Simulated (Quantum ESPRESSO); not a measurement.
# Calculated records

Some values are withheld and marked by numbers in brackets.

```xyz
5
Lattice="4.154 0.000 0.000 0.000 4.154 0.000 0.000 0.000 4.154" Properties=species:S:1:pos:R:3 pbc="T T T" subject="BaZrO3 (Pm-3m): modes at Γ and the response to a field" method="DFT LDA, scalar-relativistic, plane waves, GBRV ultrasoft pseudopotentials" program="Quantum ESPRESSO 7.5" settings_of_one_run="cutoff 55 Ry, 6×6×6 k-mesh, fixed occupations, response threshold 1.00e-18, field response on, q point (0, 0, 0)" notes="These are harmonic frequencies at zero temperature: anharmonic shifts and linewidths and thermal expansion are left out. Spin-orbit coupling is left out, which can matter for the heavy elements here." space_group_after_relaxation="Pm-3m" volume_per_atom="14.3 Å³" gap_on_the_k_mesh="3.18 eV" highest_optical_zone_centre_mode_no_lo_to_term="522.9 cm⁻¹" lowest_optical_zone_centre_mode="100.8 cm⁻¹" highest_mode_moved_by_the_lo_to_term="[1]" mean_high_frequency_dielectric_constant="4.93" largest_born_charge_in_size_third_of_the_trace="6.11 e" mean_static_dielectric_constant="60.6" imaginary_optical_modes_at_the_zone_centre_no_q_mesh_in_this_session="none"
Ba    0.000    0.000    0.000
Zr    2.077    2.077    2.077
O     0.000    2.077    2.077
O     2.077    0.000    2.077
O     2.077    2.077    0.000
```

**Question.** What are the withheld values?

[1] highest mode moved by the LO-TO term (BaZrO3): 711.2 cm⁻¹. Along the directions run, the highest mode that the macroscopic field moves lies at 711 cm⁻¹.

Measured cost of this study's runs, whether or not they are used above (LDA, BaZrO3, 5 atoms), on shared hosts:

| program | run | k-mesh | cutoff | hardware | runs | wall time |
| --- | --- | --- | --- | --- | --- | --- |
| Quantum ESPRESSO's pw.x | SCF | 4×4×4 | 55 Ry | 4 MPI ranks of AMD EPYC 9R14 (Zen 4) | 1 | 10 s |
| Quantum ESPRESSO's pw.x | cell relaxation | 6×6×6 | 66 Ry | 4 MPI ranks of AMD EPYC 9R14 (Zen 4) | 1 | 89 s |
| Quantum ESPRESSO's pw.x | SCF | 6×6×6 | 55 Ry | 4 MPI ranks of AMD EPYC 9R14 (Zen 4) | 5 | 15 to 18 s each |
| Quantum ESPRESSO's ph.x | phonons by linear response | 6×6×6 | 55 Ry | 4 MPI ranks of AMD EPYC 9R14 (Zen 4) | 5 | 4.8 to 5.6 min each |
| Quantum ESPRESSO's dynmat.x | zone-centre modes, IR and Raman | 6×6×6 | 55 Ry | 1 thread of AMD EPYC 9R14 (Zen 4) | 2 | 0.65 to 0.66 s each |

Each time is that of one step. Some steps read the files of earlier runs, which need not all be listed here.

[Host names and launcher messages were left out of these logs when they were recorded.]

[Logs are printed without paths, hosts, clocks, repeated set-up lines and the standing remarks that a program may print on its own settings, such as how far it seeks lower states.]

[Hosts, paths, dates, database ids (printed as entryN), source tags and the programs' standing remarks are cut or masked in the printed files.]
